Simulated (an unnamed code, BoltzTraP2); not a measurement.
# TiO2 (Rutile): band edges, effective masses and transport

Wanted: the gap, valleys, effective masses and constant-relaxation-time transport of TiO2 (Rutile).

Calculated with the unnamed code; DFT PBEsol, scalar-relativistic, plane waves, PAW.

The experiments to compare with:

“Hydrogen related defects in titanium dioxide at the interface to palladium” (2021, arxiv:2112.05953) quotes from earlier work for TiO2, rutile (literature experimental value): band gap 3.05 eV [Literature gap; measurement temperature and type of gap (optical or fundamental) not …].

## 1. Set-up

Symmetry: P4_2/mnm, No. 136, tetragonal system. Conventional cell: a = 4.592 Å, b = 4.592 Å, c = 2.957 Å, α = 90.00°, β = 90.00°, γ = 90.00°. Nearest to Ti lie 6 O at 1.95 to 1.98 Å. O has 3 Ti at 1.95 to 1.98 Å nearest. Farther neighbours and most contacts between anions are not listed.

## 2. A first look on a coarse mesh

A cheap first run: it tells metal from semiconductor and sets the mesh and the occupations of what follows.

input.yaml

```yaml
crystal:
  lattice:
    - [4.5922, 0.0, 0.0]
    - [0.0, 4.5922, 0.0]
    - [0.0, 0.0, 2.9574]
  atoms:
    - { symbol: Ti, position: [0.0, 0.0, 0.0] }
    - { symbol: Ti, position: [0.5, 0.5, 0.5] }
    - { symbol: O, position: [0.30496, 0.30496, 0.0] }
    - { symbol: O, position: [0.19504, 0.80496, 0.5] }
    - { symbol: O, position: [0.69504, 0.69504, 0.0] }
    - { symbol: O, position: [0.80496, 0.19504, 0.5] }
kpoints:
  mp_grid: { grid: [4, 4, 6] }
hamiltonian:
  xc: pbesol
scf:
  occupations: { method: gaussian, width: 0.05 }
output:
  forces: true
  stress: true
  eigenvalues: true
```

Command:

```bash
dft run input.yaml --threads 4 --pin off --max-ram 9216MiB --backend cpu --events-out ev --progress --plain --runs-dir out
```

Numbers of over 12 decimals in the logs are rounded to 6 here.

The log of the run:

```text
Engine: dft, aarch64-unknown-linux-gnu
Pseudopotentials: kind: paw
Pseudopotential: Ti, paw, valence charge 12, recommended cutoff 420 eV (normal), Ti.paw
Pseudopotential: O, paw, valence charge 6, recommended cutoff 420 eV (normal), O.paw
Functional definition: PBEsol
  exchange = pbesol_x
  correlation = pbesol_c
Crystal: 6 atoms, lattice volume = 62.367 Å³
Basis set: ecut = 420 eV, 1217 PW (Γ), exchange–correlation on 64×64×40 points (8 copies of the dense FFT grid, shifted against one another)
Bands: 30, of which v1, the nominal top of the filled ones, is band 24 counted from 1 (23 counted from 0)
Symmetry: 16 space group operations
Space group: P42/mnm (ITA 136), of the structure as read, at distance tolerance 4.0e-5 Å
k-points: 24 of 96
Non-local potential: Ti, projectors of the file, l = 0: 3, l = 1: 2, l = 2: 3, l = 3: 1
Non-local potential: O, projectors of the file, l = 0: 2, l = 1: 2, l = 2: 1
PAW form: soft (Blöchl's): semilocal exchange-correlation on the pseudo side does not see the compensation charge
PAW frozen core: Ti, regenerated for the run's functional, and the local potential with it (the file was generated under x = pbe(κ = 0.804, μ = 0.219515), c = pbe(β = 0.066725))
PAW frozen core: O, regenerated for the run's functional, and the local potential with it (the file was generated under x = pbe(κ = 0.804, μ = 0.219515), c = pbe(β = 0.066725))
PAW one-centre angular grid: Ti, 590 points (default); XC on 64 Gauss nodes
PAW one-centre angular grid: O, 110 points (default); XC on 64 Gauss nodes
Initial density: superposition of atomic densities (neutral atoms: chi_scale 0, normalization atom), corrected by the library's trained network
Initial wavefunctions: pseudopotential atomic-orbital guess
Functional: x = pbesol(κ = 0.804, μ = 0.123457), c = pbesol(β = 0.046)
SCF iter   1: F=—  HF=-7199.645001 eV  |F-HF|=—  |Δ(HF+E_count)|=         —  Δρ=1.93e-2  dr2=1.97e-1  ethr=1.77e-3  ⟨swp⟩=4.9  Hψ=2883  notcnv=0
preconditioner: auto → Resta (q_TF=auto, 2.612 Å⁻¹)  ε∞=9.1  [insulator: Δε(μ)=1.677 eV  Ē_g=9.320 eV  σ=0.050 eV  W_gap=1.00  n_scr=18 (ndim 8)  ℏωp=26.6 eV  f_vac=0.017  D(μ)=0.00/eV (n_scr^D=0)  ε∞_Penn≈9.1]
SCF iter   2: F=—  HF=-7199.611559 eV  |F-HF|=—  |Δ(HF+E_count)|=   3.34e-2  Δρ=8.99e-3  dr2=4.57e-2  ethr=4.11e-4  ⟨swp⟩=2.1  Hψ=1291  notcnv=0  defer=37
SCF iter   3: F=—  HF=-7199.603511 eV  |F-HF|=—  |Δ(HF+E_count)|=   8.05e-3  Δρ=2.61e-3  dr2=3.45e-3  ethr=9.52e-5  ⟨swp⟩=2.0  Hψ=1073  notcnv=0  defer=37
SCF iter   4: F=—  HF=-7199.602891 eV  |F-HF|=—  |Δ(HF+E_count)|=   6.20e-4  Δρ=6.53e-4  dr2=1.93e-4  ethr=7.18e-6  ⟨swp⟩=2.0  Hψ=1315  notcnv=0  defer=37
SCF iter   5: F=—  HF=-7199.602934 eV  |F-HF|=—  |Δ(HF+E_count)|=   4.37e-5  Δρ=1.17e-4  dr2=9.63e-6  ethr=4.01e-7  ⟨swp⟩=2.8  Hψ=1086  notcnv=0  defer=37
SCF iter   6: F=—  HF=-7199.602791 eV  |F-HF|=—  |Δ(HF+E_count)|=   1.43e-4  Δρ=4.61e-5  dr2=1.11e-6  ethr=2.01e-8  ⟨swp⟩=2.0  Hψ=1225  notcnv=0  defer=37
SCF iter   7: F=-7199.602792 eV  HF=-7199.602792 eV  |F-HF|=1.74e-8  |Δ(HF+E_count)|=   1.64e-7  Δρ=6.83e-6  dr2=3.34e-8  ethr=2.08e-10  ⟨swp⟩=6.5  Hψ=3151  notcnv=0
SCF 1 converged in 7 iterations: F = -7199.602792 eV  dr2 = 3.34e-8
  greatest PAW one-centre occupation: 0.999 electrons in one spin orbital (limit 2), on the Ti atom at site 1 (counted from 0), in its partial waves of l = 0
SCF converged after 7 iterations
Free energy (F): -7199.602792 eV
Harris-Foulkes:  -7199.602792 eV  (|F-HF|=1.74e-8)
Internal energy: -7199.602792 eV  (E = F + TS)
E sigma→0 (E₀):  -7199.602792 eV
Fermi energy:    9.961972 eV
--- Per-component energies (eV) ---
  E_band       = -393.274618
  E_kinetic    = 1243.220616
  E_local      = -3079.380222  (includes V_loc(G=0)·N_el)
  E_nonlocal   = 200.094571
  E_hartree    = 1168.472122
  E_xc         = -486.823425
  E_vxc        = -619.690901  (∫ρ·V_xc dr)
  E_paw        = -2648.521580  (= ΣΔE_a)
  E_vpaw       = -474.475496  (= ΣTr[D̂ρ^β])
  E_aug_tail   = 0.010031  (compensation charges beyond the density's cutoff)
  E_ewald      = -3597.094824
  E_core_change = 0.419920  (= ΣΔE_core)
  E_smearing   = -0.000000  (= −TS)
  E_closure    = -0.000000  (closes the sum)
  Σ components = -7199.602792   (vs F -7199.602792, Δ=0.00e0)
--- Forces (eV/Å), atoms counted from 1 ---
  atom   1  Ti     0.00000000    -0.00000000     0.00000000
  atom   2  Ti     0.00000000     0.00000000     0.00000000
  atom   3  O     -0.02217725    -0.02217725     0.00000000
  atom   4  O      0.02217725    -0.02217725     0.00000000
  atom   5  O      0.02217725     0.02217725     0.00000000
  atom   6  O     -0.02217725     0.02217725     0.00000000
  max |Σ_I F_I| component: 1.04e-17 eV/Å
--- Stress (GPa, compression-positive) ---
       -1.029693       0.000000       0.000000
        0.000000      -1.029693       0.000000
        0.000000       0.000000      -3.016045
  P = ⅓ Tr σ = -1.6918 GPa (-16.918 kbar)
--- Band table (eV; the first three rows and the last of 24) ---
  k-point 0: bands = [... 20 lower, 8.3320, 8.5876, 8.5876, 9.0308, 10.8932, 11.1890, 11.4393, 11.5279, ... 2 higher]
  k-point 1: bands = [... 20 lower, 7.3210, 8.0568, 8.0568, 8.8679, 11.2858, 11.4180, 11.4713, 11.8677, ... 2 higher]
  k-point 2: bands = [... 20 lower, 6.9834, 7.4488, 7.4488, 8.0279, 11.3787, 11.7537, 12.1834, 12.4615, ... 2 higher]
  k-point 23: bands = [... 20 lower, 7.7356, 7.7356, 8.3559, 8.3559, 11.6203, 11.6203, 12.2498, 12.2498, ... 2 higher]
```

It took 0.68 s on 4 threads of Arm Neoverse V2, shared host; peak memory 0.36 GiB.

The column dr2 measures how far the density is from self-consistency, as an energy; F and HF (Harris–Foulkes) agree once it is small.

A gap read on the k-mesh alone can miss the band edges.

This step gave:

```yaml
free_energy: -7199.6028 eV
pressure: -1.692 GPa
energy_per_atom: -1199.9338 eV
volume_per_atom: 10.39 Å³
vbm_k: 0, 0, 0
cbm_k: 0, 0, 0
gap_on_the_ground_state_mesh: 1.862 eV
direct_gap_on_the_ground_state_mesh: 1.862 eV
```

The cell starts stretched (-1.7 GPa), and the mesh shows a gap of 1.86 eV.

## 3. Run at the given cell

The cell keeps its given size, so that the results do not carry the functional's error in volume. The ions relax in it.

input.yaml, the sections that differ from step 2:

```yaml
kpoints:
  mp_grid: { grid: [6, 6, 10] }
scf:
  occupations: { method: gaussian, width: 0.02 }
output:
  forces: true
  stress: true
  eigenvalues: true
  populations: true
relax:
  adjacent_minimum: "off"
  f_tol: 0.001
  max_steps: 60
# crystal, hamiltonian: as in step 2
```

The log of the run:

```text
Warning: output.stress: scf.convergence.dr2_threshold = 1e-9 eV (the default of a walk held to its f_tol) is looser than the 6e-10 eV advised for a printed stress (1e-10 eV for each atom of the cell: 6). What an SCF threshold leaves in a stress goes as its square root, and in the free energy as the threshold itself, and one threshold admits the most on a small cell: [figures from the program's tests cut] Every solve  [...]
[...]
Crystal: 6 atoms, lattice volume = 62.367 Å³
Basis set: ecut = 420 eV, 1217 PW (Γ), exchange–correlation on 64×64×40 points (8 copies of the dense FFT grid, shifted against one another)
Bands: 30, of which v1, the nominal top of the filled ones, is band 24 counted from 1 (23 counted from 0)
Symmetry: 16 space group operations
[...]
k-points: 60 of 360
[...]
SCF iter   1: F=—  HF=-7199.645755 eV  |F-HF|=—  |Δ(HF+E_count)|=         —  Δρ=1.94e-2  dr2=1.99e-1  ethr=1.77e-3  ⟨swp⟩=5.8  Hψ=7401  notcnv=0
[...]
SCF iter   7: F=-7199.603276 eV  HF=-7199.603275 eV  |F-HF|=1.75e-8  |Δ(HF+E_count)|=   1.74e-7  Δρ=6.74e-6  dr2=3.33e-8  ethr=2.08e-10  ⟨swp⟩=6.5  Hψ=7855  notcnv=0
SCF 1 converged in 7 iterations: F = -7199.603276 eV  dr2 = 3.33e-8
[...]
relax step   1: F+E_penalty+E_count = -7199.60327550 eV  Δ(F+E_penalty+E_count) = +0.000e0 eV  max|allowed force component| = 2.230e-2 eV/Å  Δτ_max = 0.0000 Å  (7 SCF iters, dr2 threshold 1.00e-7 eV, accepted)
[...]
iter 1 solved again at ethr=1.07e-8 eV; its pass at ethr=3.10e-3 eV (dr2=5.14e-6 eV) is discarded
[...]
SCF iter   4: F=-7199.603340 eV  HF=-7199.603340 eV  |F-HF|=9.43e-10  |Δ(HF+E_count)|=   1.01e-7  Δρ=7.58e-6  dr2=2.49e-8  ethr=6.48e-11  ⟨swp⟩=5.0  Hψ=7661  notcnv=0
SCF 2 converged in 4 iterations: F = -7199.603340 eV  dr2 = 2.49e-8
relax step   2: F+E_penalty+E_count = -7199.60333986 eV  Δ(F+E_penalty+E_count) = -6.436e-5 eV  max|allowed force component| = 1.319e-2 eV/Å  Δτ_max = 0.0006 Å  (4 SCF iters, dr2 threshold 3.11e-8 eV, accepted)
SCF iter   1: F=—  HF=-7199.603519 eV  |F-HF|=—  |Δ(HF+E_count)|=         —  Δρ=1.32e-4  dr2=1.04e-5  ethr=2.27e-7  ⟨swp⟩=2.0  Hψ=3618  notcnv=0
[...]
SCF iter   5: F=-7199.603375 eV  HF=-7199.603375 eV  |F-HF|=7.97e-10  |Δ(HF+E_count)|=   2.71e-9  Δρ=2.63e-6  dr2=5.42e-9  ethr=2.26e-11  ⟨swp⟩=6.0  Hψ=6626  notcnv=0
SCF 3 converged in 5 iterations: F = -7199.603375 eV  dr2 = 5.42e-9
relax step   3: F+E_penalty+E_count = -7199.60337460 eV  Δ(F+E_penalty+E_count) = -3.474e-5 eV  max|allowed force component| = 7.451e-5 eV/Å  Δτ_max = 0.0009 Å  (5 SCF iters, dr2 threshold 1.09e-8 eV, accepted)
[...]
SCF iter   4: F=-7199.603375 eV  HF=-7199.603375 eV  |F-HF|=3.43e-10  |Δ(HF+E_count)|=  1.75e-10  Δρ=1.34e-6  dr2=6.04e-10  ethr=2.08e-12  ⟨swp⟩=2.9  Hψ=6401  notcnv=0
SCF 4 converged in 4 iterations: F = -7199.603375 eV  dr2 = 6.04e-10
relax step   4: F+E_penalty+E_count = -7199.60337460 eV  Δ(F+E_penalty+E_count) = -2.683e-10 eV  max|allowed force component| = 5.691e-5 eV/Å  Δτ_max = 0.0000 Å  (4 SCF iters, accepted)
SCF converged after 4 iterations
Free energy (F): -7199.603375 eV
[...]
Internal energy: -7199.603375 eV  (E = F + TS)
E sigma→0 (E₀):  -7199.603375 eV
Fermi energy:    9.962122 eV
[...]
--- Forces (eV/Å), atoms counted from 1 ---
  atom   1  Ti     0.00000000    -0.00000000     0.00000000
  atom   2  Ti     0.00000000     0.00000000     0.00000000
  atom   3  O     -0.00005691    -0.00005691     0.00000000
  atom   4  O      0.00005691    -0.00005691     0.00000000
  atom   5  O      0.00005691     0.00005691     0.00000000
  atom   6  O     -0.00005691     0.00005691     0.00000000
  max |Σ_I F_I| component: 4.99e-18 eV/Å
--- Stress (GPa, compression-positive) ---
       -1.100602       0.000000       0.000000
        0.000000      -1.100602       0.000000
        0.000000       0.000000      -3.139031
  P = ⅓ Tr σ = -1.7801 GPa (-17.801 kbar)
--- Band table (eV; the first three rows and the last of 60) ---
  k-point 0: bands = [... 20 lower, 8.3323, 8.5866, 8.5866, 9.0352, 10.8890, 11.1785, 11.4344, 11.5267, ... 2 higher]
  k-point 1: bands = [... 20 lower, 7.8993, 8.3793, 8.3793, 8.9869, 11.1495, 11.2813, 11.3645, 11.6612, ... 2 higher]
  k-point 2: bands = [... 20 lower, 7.0648, 7.8580, 7.8580, 8.7695, 11.2570, 11.4761, 11.6313, 11.9854, ... 2 higher]
  k-point 59: bands = [... 20 lower, 7.7331, 7.7331, 8.3592, 8.3592, 11.6239, 11.6239, 12.2459, 12.2459, ... 2 higher]
--- Relaxed structure (4 steps of the walk, 4 accepted, 0 SCFs on fresh bases) ---
  F+E_penalty+E_count = -7199.60337460 eV   max|allowed force component| = 5.691e-5 eV/Å
  atoms:
    - { symbol: Ti, position: [0, 0, 0.0] }
    - { symbol: Ti, position: [0.5, 0.5, 0.5] }
    - { symbol: O, position: [0.304718, 0.304718, 0.0] }
    - { symbol: O, position: [0.195282, 0.804718, 0.5] }
    - { symbol: O, position: [0.695282, 0.695282, 0.0] }
    - { symbol: O, position: [0.804718, 0.195282, 0.5] }
--- Löwdin populations: 6 sites ---
  site symbol       q [e]
     0     Ti     10.6574
     1     Ti     10.6574
     2      O      6.6299
     3      O      6.6299
     4      O      6.6299
     5      O      6.6299
  spilling = 0.003451 (of n_electrons = 48.000000)
```

Elapsed: 4.7 s, on 4 threads; peak memory 0.42 GiB; 18 s of CPU time.

No atom moved by 0.005 Å in the relaxation.

Numbers from this step:

| Quantity | Value |
| --- | --- |
| free energy | -7199.6034 eV |
| pressure | -1.780 GPa |
| energy per atom | -1199.9339 eV |
| gap on the ground-state mesh | 1.854 eV |
| direct gap on the ground-state mesh | 1.854 eV |

## 4. Bands over the whole zone

Transport needs the bands over the whole zone. They are solved at fixed density on 12×12×16 points, with empty bands.

input.yaml

```yaml
crystal:
  lattice:
    - [4.5922, 0.0, 0.0]
    - [0.0, 4.5922, 0.0]
    - [0.0, 0.0, 2.9574]
  atoms:
    - { symbol: Ti, position: [0.0, 0.0, 0.0] }
    - { symbol: Ti, position: [0.5, 0.5, 0.5] }
    - { symbol: O, position: [0.3047181086, 0.3047181086, 0.0] }
    - { symbol: O, position: [0.1952818914, 0.8047181086, 0.5] }
    - { symbol: O, position: [0.6952818914, 0.6952818914, 0.0] }
    - { symbol: O, position: [0.8047181086, 0.1952818914, 0.5] }
kpoints:
  mp_grid: { grid: [6, 6, 10] }
  band_path:
    path:
      - [[0.0, 0.0, 0.0], [0.0, 0.5, 0.0], [0.5, 0.5, 0.0], [0.0, 0.0, 0.0], [0.0, 0.0, 0.5], [0.0, 0.5, 0.5], [0.5, 0.5, 0.5], [0.0, 0.0, 0.5]]
      - [[0.0, 0.5, 0.0], [0.0, 0.5, 0.5]]
      - [[0.5, 0.5, 0.0], [0.5, 0.5, 0.5]]
    npoints: 8
hamiltonian:
  xc: pbesol
scf:
  occupations: { method: gaussian, width: 0.01 }
  n_extra_bands: 12
output:
  eigenvalues: true
  boltztrap: { nscf_kmesh: [12, 12, 16] }
checkpoint:
  read: start.run
  write: ck
  compress: false
  write_wavefunctions: false
  write_every: 100000
```

The log of the run:

```text
Warning: checkpoint.read: basis.xc_grid differs: saved 2, current 1 (points along each axis for each point of the dense box; where the key is left out runs that use forces, runs that use the stress, dielectric runs by a finite field, finite-displacement phonons, runs of phonons.displacement_patterns under a GGA or a meta-GGA, phonons by method: dfpt, dielectric runs by the response, runs on support functions, runs on [...]
[...]
Crystal: 6 atoms, lattice volume = 62.367 Å³
Basis set: ecut = 420 eV, 1217 PW (Γ)
Bands: 36, of which v1, the nominal top of the filled ones, is band 24 counted from 1 (23 counted from 0)
Symmetry: 16 space group operations
[...]
k-points: 60 of 360
[...]
SCF iter   1: F=—  HF=-7199.603392 eV  |F-HF|=—  |Δ(HF+E_count)|=         —  Δρ=1.71e-6  dr2=8.62e-10  ethr=4.77e-8  ⟨swp⟩=3.8  Hψ=13682  notcnv=0
eigensolver tolerance schedule: the retry pair's looser diagonalisation over-reported the residual by 26548.68 of it (diagonalisation noise at 0.69 of the residual, at the tolerance the schedule requests for it); recorded, not acted on — ethr = c·dr2/N_el stays at c = 1.0e-1
[...]
SCF iter   2: F=-7199.603392 eV  HF=-7199.603392 eV  |F-HF|=1.99e-10  |Δ(HF+E_count)|=   5.54e-7  Δρ=1.02e-6  dr2=3.95e-10  ethr=1.80e-12  ⟨swp⟩=5.3  Hψ=6230  notcnv=0
SCF 1 converged in 2 iterations: F = -7199.603392 eV  dr2 = 3.95e-10
[...]
NSCF: frozen V_eff on 75 k-points
[...]
SCF converged after 2 iterations
Free energy (F): -7199.603392 eV
[...]
Internal energy: -7199.603392 eV  (E = F + TS)
E sigma→0 (E₀):  -7199.603392 eV
Fermi energy:    9.962126 eV
[...]
--- Band table (eV; the first three rows and the last of 60) ---
  k-point 0: bands = [... 20 lower, 8.3323, 8.5865, 8.5865, 9.0352, 10.8891, 11.1785, 11.4344, 11.5267, ... 8 higher]
  k-point 1: bands = [... 20 lower, 7.8993, 8.3793, 8.3793, 8.9869, 11.1495, 11.2813, 11.3645, 11.6612, ... 8 higher]
  k-point 2: bands = [... 20 lower, 7.0648, 7.8580, 7.8580, 8.7695, 11.2571, 11.4762, 11.6313, 11.9854, ... 8 higher]
  k-point 59: bands = [... 20 lower, 7.7331, 7.7331, 8.3592, 8.3592, 11.6239, 11.6239, 12.2459, 12.2459, ... 8 higher]
```

Elapsed: 5.2 s, on 4 threads; peak memory 0.49 GiB.

Electronic bands along the path, in eV, zero at the Fermi level of the run; v1 is the highest filled band, c1 the lowest empty one:

```tsv
point	v4	v3	v2	v1	c1	c2	c3	c4
Γ	-1.63	-1.38	-1.38	-0.93	0.93	1.22	1.47	1.56
halfway	-2.38	-2.00	-1.76	-1.16	1.23	1.55	1.79	1.87
X	-2.59	-2.59	-1.69	-1.69	1.60	1.60	2.10	2.10
halfway	-2.42	-2.42	-2.04	-2.04	1.33	1.33	1.84	1.84
M	-2.24	-2.24	-2.00	-2.00	0.97	0.97	1.59	1.59
halfway	-2.70	-2.07	-2.06	-1.34	1.00	1.57	1.64	2.10
Γ	-1.63	-1.38	-1.38	-0.93	0.93	1.22	1.47	1.56
halfway	-2.72	-2.43	-2.43	-1.41	1.29	1.61	1.90	2.21
Z	-3.35	-3.35	-2.37	-2.37	2.05	2.05	2.24	2.24
halfway	-2.74	-2.74	-2.57	-2.57	1.52	1.52	2.26	2.26
R	-3.00	-3.00	-1.98	-1.98	0.96	0.96	2.27	2.27
halfway	-2.48	-2.48	-1.81	-1.81	1.23	1.23	2.28	2.28
A	-2.23	-2.23	-1.60	-1.60	1.66	1.66	2.28	2.28
halfway	-2.81	-2.50	-2.33	-2.14	1.16	1.85	2.25	2.27
Z	-3.35	-3.35	-2.37	-2.37	2.05	2.05	2.24	2.24
jump to X	-2.59	-2.59	-1.69	-1.69	1.60	1.60	2.10	2.10
halfway	-2.92	-2.92	-1.79	-1.79	1.62	1.62	2.27	2.27
R	-3.00	-3.00	-1.98	-1.98	0.96	0.96	2.27	2.27
jump to M	-2.24	-2.24	-2.00	-2.00	0.97	0.97	1.59	1.59
halfway	-2.75	-2.75	-2.29	-2.29	1.75	1.75	1.94	1.94
A	-2.23	-2.23	-1.60	-1.60	1.66	1.66	2.28	2.28
```

The path shows a direct gap of 1.85 eV (valence top at Γ, conduction bottom at Γ).

[end of part 1 of 2]

[Launcher and loader lines and one remark on files are left out of these logs.]

[Logs are printed without paths, hosts, clocks, repeated set-up lines and the standing remarks that a program may print on its own settings, such as how far it seeks lower states.]

[Hosts, paths, dates, database ids (printed as entryN), source tags and the programs' standing remarks are cut or masked in the printed files.]
